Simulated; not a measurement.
# GdTiO3: which magnetic order is lowest, part 2 of 5

A self-consistent run ends on one state, which hangs on the start. Several orders of GdTiO3 are therefore started and their energies compared.

Plane-wave spin-polarised DFT; first run at PBEsol with U = 6 eV on Gd f and U = 3 eV on Ti d; each input names its own settings.

So far, largest site moment (μB): step 2 (run 1 (ferro ++++++++)) 6.85.

### 3. Run 2 (antiferro ++−−+−−+)

Level of this step: PBEsol with U = 6 eV on Gd f and U = 3 eV on Ti d; plane-wave spin-polarised DFT, collinear, default PAW files, self-consistent single point.

Opposed moments come next; the k mesh has the same density, so that energies compare.

The shells start from the occupation matrices of the lowest run so far, in the hope that the orders share one orbital state.

The input, input.yaml:

```yaml
crystal:
  lattice:
    - [5.706203, 0.0, 0.0]
    - [0.0, 7.746719, 0.0]
    - [0.0, 0.0, 5.411929]
  atoms:
    - { symbol: Gd, position: [0.069117, 0.25, 0.981645], spin: 7.0 }
    - { symbol: Gd, position: [0.430883, 0.75, 0.481645], spin: 7.0 }
    - { symbol: Gd, position: [0.569117, 0.25, 0.518355], spin: -7.0 }
    - { symbol: Gd, position: [0.930883, 0.75, 0.018355], spin: -7.0 }
    - { symbol: Ti, position: [0.5, 0.0, 0.0], spin: 1.0 }
    - { symbol: Ti, position: [0.0, 0.0, 0.5], spin: -1.0 }
    - { symbol: Ti, position: [0.0, 0.5, 0.5], spin: -1.0 }
    - { symbol: Ti, position: [0.5, 0.5, 0.0], spin: 1.0 }
    - { symbol: O, position: [0.467661, 0.25, 0.105266] }
    - { symbol: O, position: [0.032339, 0.75, 0.605266] }
    - { symbol: O, position: [0.967661, 0.25, 0.394734] }
    - { symbol: O, position: [0.532339, 0.75, 0.894734] }
    - { symbol: O, position: [0.299992, 0.052618, 0.694672] }
    - { symbol: O, position: [0.200008, 0.947382, 0.194672] }
    - { symbol: O, position: [0.799992, 0.447382, 0.805328] }
    - { symbol: O, position: [0.700008, 0.552618, 0.305328] }
    - { symbol: O, position: [0.700008, 0.947382, 0.305328] }
    - { symbol: O, position: [0.799992, 0.052618, 0.805328] }
    - { symbol: O, position: [0.200008, 0.552618, 0.194672] }
    - { symbol: O, position: [0.299992, 0.447382, 0.694672] }
magnetization:
  spin_polarized: true
kpoints:
  mp_grid: { grid: [6, 4, 6] }
hamiltonian:
  xc: pbesol
  hubbard:
    occupation_matrices:
      a0_more:
        matrix:
          - [0.998, 0.0, 0.0, 0.0, 0.0, 0.0, 0.0]
          - [0.0, 0.998, 0.0, 0.0, 0.0, 0.0, 0.0]
          - [0.0, 0.0, 0.998, 0.0, 0.0, 0.0, 0.0]
          - [0.0, 0.0, 0.0, 0.998, 0.0, 0.0, 0.0]
          - [0.0, 0.0, 0.0, 0.0, 0.998, 0.0, 0.0]
          - [0.0, 0.0, 0.0, 0.0, 0.0, 0.998, 0.0]
          - [0.0, 0.0, 0.0, 0.0, 0.0, 0.0, 0.998]
      a0_less:
        matrix:
          - [0.0095, 0.0004, 0.0, -0.0007, 0.0, -0.0005, 0.0]
          - [0.0004, 0.0075, 0.0, 0.0017, 0.0, 0.0002, 0.0]
          - [0.0, 0.0, 0.0061, 0.0, 0.0014, 0.0, -0.0024]
          - [-0.0007, 0.0017, 0.0, 0.0059, 0.0, -0.0025, 0.0]
          - [0.0, 0.0, 0.0014, 0.0, 0.0087, 0.0, -0.002]
          - [-0.0005, 0.0002, 0.0, -0.0025, 0.0, 0.0076, 0.0]
          - [0.0, 0.0, -0.0024, 0.0, -0.002, 0.0, 0.008]
      a1_more:
        matrix:
          - [0.998, 0.0, 0.0, 0.0, 0.0, 0.0, 0.0]
          - [0.0, 0.998, 0.0, 0.0, 0.0, 0.0, 0.0]
          - [0.0, 0.0, 0.998, 0.0, 0.0, 0.0, 0.0]
          - [0.0, 0.0, 0.0, 0.998, 0.0, 0.0, 0.0]
          - [0.0, 0.0, 0.0, 0.0, 0.998, 0.0, 0.0]
          - [0.0, 0.0, 0.0, 0.0, 0.0, 0.998, 0.0]
          - [0.0, 0.0, 0.0, 0.0, 0.0, 0.0, 0.998]
      a1_less:
        matrix:
          - [0.0095, -0.0004, 0.0, -0.0007, 0.0, 0.0005, 0.0]
          - [-0.0004, 0.0075, 0.0, -0.0017, 0.0, 0.0002, 0.0]
          - [0.0, 0.0, 0.0061, 0.0, -0.0014, 0.0, -0.0024]
          - [-0.0007, -0.0017, 0.0, 0.0059, 0.0, 0.0025, 0.0]
          - [0.0, 0.0, -0.0014, 0.0, 0.0087, 0.0, 0.002]
          - [0.0005, 0.0002, 0.0, 0.0025, 0.0, 0.0076, 0.0]
          - [0.0, 0.0, -0.0024, 0.0, 0.002, 0.0, 0.008]
      a2_more:
        matrix:
          - [0.998, 0.0, 0.0, 0.0, 0.0, 0.0, 0.0]
          - [0.0, 0.998, 0.0, 0.0, 0.0, 0.0, 0.0]
          - [0.0, 0.0, 0.998, 0.0, 0.0, 0.0, 0.0]
          - [0.0, 0.0, 0.0, 0.998, 0.0, 0.0, 0.0]
          - [0.0, 0.0, 0.0, 0.0, 0.998, 0.0, 0.0]
          - [0.0, 0.0, 0.0, 0.0, 0.0, 0.998, 0.0]
          - [0.0, 0.0, 0.0, 0.0, 0.0, 0.0, 0.998]
      a2_less:
        matrix:
          - [0.0095, -0.0004, 0.0, -0.0007, 0.0, 0.0005, 0.0]
          - [-0.0004, 0.0075, 0.0, -0.0017, 0.0, 0.0002, 0.0]
          - [0.0, 0.0, 0.0061, 0.0, -0.0014, 0.0, -0.0024]
          - [-0.0007, -0.0017, 0.0, 0.0059, 0.0, 0.0025, 0.0]
          - [0.0, 0.0, -0.0014, 0.0, 0.0087, 0.0, 0.002]
          - [0.0005, 0.0002, 0.0, 0.0025, 0.0, 0.0076, 0.0]
          - [0.0, 0.0, -0.0024, 0.0, 0.002, 0.0, 0.008]
      a3_more:
        matrix:
          - [0.998, 0.0, 0.0, 0.0, 0.0, 0.0, 0.0]
          - [0.0, 0.998, 0.0, 0.0, 0.0, 0.0, 0.0]
          - [0.0, 0.0, 0.998, 0.0, 0.0, 0.0, 0.0]
          - [0.0, 0.0, 0.0, 0.998, 0.0, 0.0, 0.0]
          - [0.0, 0.0, 0.0, 0.0, 0.998, 0.0, 0.0]
          - [0.0, 0.0, 0.0, 0.0, 0.0, 0.998, 0.0]
          - [0.0, 0.0, 0.0, 0.0, 0.0, 0.0, 0.998]
      a3_less:
        matrix:
          - [0.0095, 0.0004, 0.0, -0.0007, 0.0, -0.0005, 0.0]
          - [0.0004, 0.0075, 0.0, 0.0017, 0.0, 0.0002, 0.0]
          - [0.0, 0.0, 0.0061, 0.0, 0.0014, 0.0, -0.0024]
          - [-0.0007, 0.0017, 0.0, 0.0059, 0.0, -0.0025, 0.0]
          - [0.0, 0.0, 0.0014, 0.0, 0.0087, 0.0, -0.002]
          - [-0.0005, 0.0002, 0.0, -0.0025, 0.0, 0.0076, 0.0]
          - [0.0, 0.0, -0.0024, 0.0, -0.002, 0.0, 0.008]
      a4_more:
        matrix:
          - [0.2722, -0.0012, 0.1619, -0.1316, 0.1746]
          - [-0.0012, 0.2205, 0.0437, -0.0355, 0.0695]
          - [0.1619, 0.0437, 0.3395, -0.171, 0.2154]
          - [-0.1316, -0.0355, -0.171, 0.4344, -0.2383]
          - [0.1746, 0.0695, 0.2154, -0.2383, 0.3785]
      a4_less:
        matrix:
          - [0.1279, -0.0389, 0.0189, 0.0327, -0.0016]
          - [-0.0389, 0.188, -0.0062, 0.0134, 0.0246]
          - [0.0189, -0.0062, 0.1202, 0.0468, 0.0009]
          - [0.0327, 0.0134, 0.0468, 0.1734, 0.016]
          - [-0.0016, 0.0246, 0.0009, 0.016, 0.1047]
      a5_more:
        matrix:
          - [0.2722, 0.0012, -0.1619, -0.1316, 0.1746]
          - [0.0012, 0.2205, 0.0437, 0.0355, -0.0695]
          - [-0.1619, 0.0437, 0.3395, 0.171, -0.2154]
          - [-0.1316, 0.0355, 0.171, 0.4344, -0.2383]
          - [0.1746, -0.0695, -0.2154, -0.2383, 0.3785]
      a5_less:
        matrix:
          - [0.1279, 0.0389, -0.0189, 0.0327, -0.0016]
          - [0.0389, 0.188, -0.0062, -0.0134, -0.0246]
          - [-0.0189, -0.0062, 0.1202, -0.0468, -0.0009]
          - [0.0327, -0.0134, -0.0468, 0.1734, 0.016]
          - [-0.0016, -0.0246, -0.0009, 0.016, 0.1047]
      a6_more:
        matrix:
          - [0.2722, 0.0012, 0.1619, -0.1316, -0.1746]
          - [0.0012, 0.2205, -0.0437, 0.0355, 0.0695]
          - [0.1619, -0.0437, 0.3395, -0.171, -0.2154]
          - [-0.1316, 0.0355, -0.171, 0.4344, 0.2383]
          - [-0.1746, 0.0695, -0.2154, 0.2383, 0.3785]
      a6_less:
        matrix:
          - [0.1279, 0.0389, 0.0189, 0.0327, 0.0016]
          - [0.0389, 0.188, 0.0062, -0.0134, 0.0246]
          - [0.0189, 0.0062, 0.1202, 0.0468, -0.0009]
          - [0.0327, -0.0134, 0.0468, 0.1734, -0.016]
          - [0.0016, 0.0246, -0.0009, -0.016, 0.1047]
      a7_more:
        matrix:
          - [0.2722, -0.0012, -0.1619, -0.1316, -0.1746]
          - [-0.0012, 0.2205, -0.0437, -0.0355, -0.0695]
          - [-0.1619, -0.0437, 0.3395, 0.171, 0.2154]
          - [-0.1316, -0.0355, 0.171, 0.4344, 0.2383]
          - [-0.1746, -0.0695, 0.2154, 0.2383, 0.3785]
      a7_less:
        matrix:
          - [0.1279, -0.0389, -0.0189, 0.0327, 0.0016]
          - [-0.0389, 0.188, 0.0062, 0.0134, -0.0246]
          - [-0.0189, 0.0062, 0.1202, -0.0468, 0.0009]
          - [0.0327, 0.0134, -0.0468, 0.1734, -0.016]
          - [0.0016, -0.0246, 0.0009, -0.016, 0.1047]
    sites:
      - { site: 0, l: f, u_eff: 6.0, starting_ns: [{ spin: up, occupation_matrix: a0_more }, { spin: down, occupation_matrix: a0_less }] }
      - { site: 1, l: f, u_eff: 6.0, starting_ns: [{ spin: up, occupation_matrix: a1_more }, { spin: down, occupation_matrix: a1_less }] }
      - { site: 2, l: f, u_eff: 6.0, starting_ns: [{ spin: up, occupation_matrix: a2_less }, { spin: down, occupation_matrix: a2_more }] }
      - { site: 3, l: f, u_eff: 6.0, starting_ns: [{ spin: up, occupation_matrix: a3_less }, { spin: down, occupation_matrix: a3_more }] }
      - { site: 4, l: d, u_eff: 3.0, starting_ns: [{ spin: up, occupation_matrix: a4_more }, { spin: down, occupation_matrix: a4_less }] }
      - { site: 5, l: d, u_eff: 3.0, starting_ns: [{ spin: up, occupation_matrix: a5_less }, { spin: down, occupation_matrix: a5_more }] }
      - { site: 6, l: d, u_eff: 3.0, starting_ns: [{ spin: up, occupation_matrix: a6_less }, { spin: down, occupation_matrix: a6_more }] }
      - { site: 7, l: d, u_eff: 3.0, starting_ns: [{ spin: up, occupation_matrix: a7_more }, { spin: down, occupation_matrix: a7_less }] }
scf:
  occupations: { method: fermi_dirac, width: 0.02 }
  lower_state_search: "off"
checkpoint:
  write: ground.run
  compress: false
  write_wavefunctions: false
  write_every: 100000
```

Started as:

```sh
$ dft run input.yaml --threads 32 --pin off --max-ram 143360MiB --backend cuda --events-out ev --progress --plain --runs-dir out
```

Numbers of over 12 decimals in the logs are rounded to 6 here.

The log of the run:

```text
[...]
Crystal: 20 atoms, lattice volume = 239.231 Å³
Basis set: ecut = 420 eV, 4661 PW (Γ)
Bands: 135, of which v1, the nominal top of the filled ones, is band 96 counted from 1 (95 counted from 0)
Symmetry: 2 space group operations
[...]
k-points: 60 of 144 (time reversal used)
[...]
Starting moments: Σ|m| = 32 μB on 8 of 20 sites
Starting magnetic order: altermagnet, d-wave, planar spin-momentum locking; spin-degenerate planes through Γ normal to [0 0 1], [1 0 0] of the run's lattice
[...]
SCF iter   1: F=—  HF=-53562.553748 eV  |F-HF|=—  |Δ(HF+E_count)|=         —  Δρ=4.81e-2 (↑4.81e-2 ↓4.81e-2)  dr2=9.00e0  dr2_m=2.40e0  M=0.000 μB ∫|m|=31.391 μB  β_m=0.30  ethr=3.10e-3  ⟨swp⟩=6.0  Hψ=59219  notcnv=0  defer=1846
[...]
SCF iter   2: F=—  HF=-53562.010363 eV  |F-HF|=—  |Δ(HF+E_count)|=   5.43e-1  Δρ=3.52e-2 (↑3.52e-2 ↓3.52e-2)  dr2=3.01e0  dr2_m=1.62e0  M=0.000 μB ∫|m|=31.909 μB  β_m=0.30  ethr=3.10e-3  ⟨swp⟩=2.5  Hψ=21548  notcnv=0  defer=2344
[...]
SCF iter   8: F=—  HF=-53562.526577 eV  |F-HF|=—  |Δ(HF+E_count)|=   1.73e-2  Δρ=4.61e-3 (↑4.61e-3 ↓4.61e-3)  dr2=2.52e-4  dr2_m=4.66e-2  M=0.000 μB ∫|m|=32.038 μB  β_m=0.30  ethr=5.09e-7  ⟨swp⟩=2.0  Hψ=24364  notcnv=0  defer=4020
[...]
spin-set hold released at iteration 8 (site moments contracting): the magnetisation degrees of freedom join the quasi-Newton model from the next iteration; the mixer history was flushed
SCF iter   9: F=—  HF=-53562.534652 eV  |F-HF|=—  |Δ(HF+E_count)|=   8.08e-3  Δρ=3.30e-3 (↑3.30e-3 ↓3.30e-3)  dr2=1.75e-4  dr2_m=2.39e-2  M=0.000 μB ∫|m|=32.042 μB  β_m=0.65  ethr=1.31e-7  ⟨swp⟩=2.1  Hψ=24966  notcnv=0  defer=4010
[...]
SCF iter  13: F=—  HF=-53562.545982 eV  |F-HF|=—  |Δ(HF+E_count)|=   3.01e-4  Δρ=1.13e-4 (↑1.13e-4 ↓1.13e-4)  dr2=4.38e-5  dr2_m=1.09e-5  M=0.000 μB ∫|m|=32.047 μB  β_m=0.32  ethr=2.29e-8  ⟨swp⟩=3.0  Hψ=27116  notcnv=0  defer=3968
[...]
SCF iter  18: F=—  HF=-53562.546461 eV  |F-HF|=—  |Δ(HF+E_count)|=   1.47e-6  Δρ=1.08e-5 (↑1.08e-5 ↓1.07e-5)  dr2=2.43e-7  dr2_m=1.27e-7  M=0.000 μB ∫|m|=32.042 μB  β_m=0.96  ethr=2.14e-10  ⟨swp⟩=2.1  Hψ=23768  notcnv=0  defer=3968
[...]
SCF iter  20: F=-53562.546465 eV  HF=-53562.546465 eV  |F-HF|=4.40e-8  |Δ(HF+E_count)|=   8.95e-7  Δρ=3.55e-6 (↑3.55e-6 ↓3.52e-6)  dr2=8.04e-8  dr2_m=5.40e-9  M=0.000 μB ∫|m|=32.042 μB  ethr=5.21e-11  ⟨swp⟩=2.3  Hψ=47970  notcnv=0
SCF 1 converged in 20 iterations: F = -53562.546465 eV  dr2 = 8.04e-8
[...]
SCF converged after 20 iterations
Magnetization: 0.0000 μB (96.0000 up, 96.0000 down)
Absolute magnetization: 32.0081 μB (∫|ρ↑−ρ↓|, with the PAW one-centre terms)
[...]
Per-site moments (μB) at R_I (Å): [(6.858880, 0.952607), (6.861062, 0.952607), (-6.858880, 0.952607), (-6.861062, 0.952607), (0.636460, 0.836199), (-0.636460, 0.836199), (-0.636460, 0.836199), (0.636460, 0.836199), (-0.00542312, 0.836199), (0.012865, 0.836199), (0.00542311, 0.836199), (-0.012865, 0.836199), (-0.00439911, 0.845288), (0.00455995, 0.845288), (0.00439911, 0.845288), (-0.00455995 [...]
Free energy (F): -53562.546465 eV
[...]
Internal energy: -53562.546465 eV  (E = F + TS)
E sigma→0 (E₀):  -53562.546465 eV
Fermi energy:    14.750626 eV
[...]
--- Specified on-site occupations, and those of the state reported ---
  electrons in the specified blocks: 37.5944 specified, 37.6002 found
  site 5 (l=d) ↓: largest change of an orbital's occupation 0.0674; electrons 1.6451 specified, 1.6149 found; spectral distance 0.0256
[...]
site 4 (l=d) ↑: largest change of an orbital's occupation 0.0674; electrons 1.6451 specified, 1.6149 found; spectral distance 0.0256
[...]
and 8 further, of a largest change up to 0.0032
Occupation matrices written to <dir>
```

Run time: 5.1 s. Hardware: 1 × NVIDIA GB200 with 32 threads of Arm Neoverse V2, shared host; peak memory 1.8 GiB; 75 s of CPU time.

Site moment by atom:

```csv
atom,site moment (μB)
Gd1,6.86
Gd2,6.86
Gd3,-6.86
Gd4,-6.86
Ti5,0.64
Ti6,-0.64
Ti7,-0.64
Ti8,0.64
O9,-0.01
O10,0.01
O11,0.01
O12,-0.01
O13,0.00
O14,0.00
O15,0.00
O16,0.00
O17,0.00
O18,0.00
O19,0.00
O20,0.00
```

The run ends antiferromagnetic, with moments up to 6.86 μB, 3.13 meV an atom above the first run in free energy.

(Continued in part 3 of 5.)

[Logs and program files are shortened in this print: banners, set-up blocks, solver, clock and traceback lines can be left out without a mark of their own.]

[Logs are printed without paths, hosts, clocks, repeated set-up lines and the standing remarks that a program may print on its own settings, such as how far it seeks lower states.]

[Hosts, paths, dates, database ids (printed as entryN), source tags and the programs' standing remarks are cut or masked in the printed files.]

[Where a cell is said to come from a database of computed structures, the database is the Materials Project.]
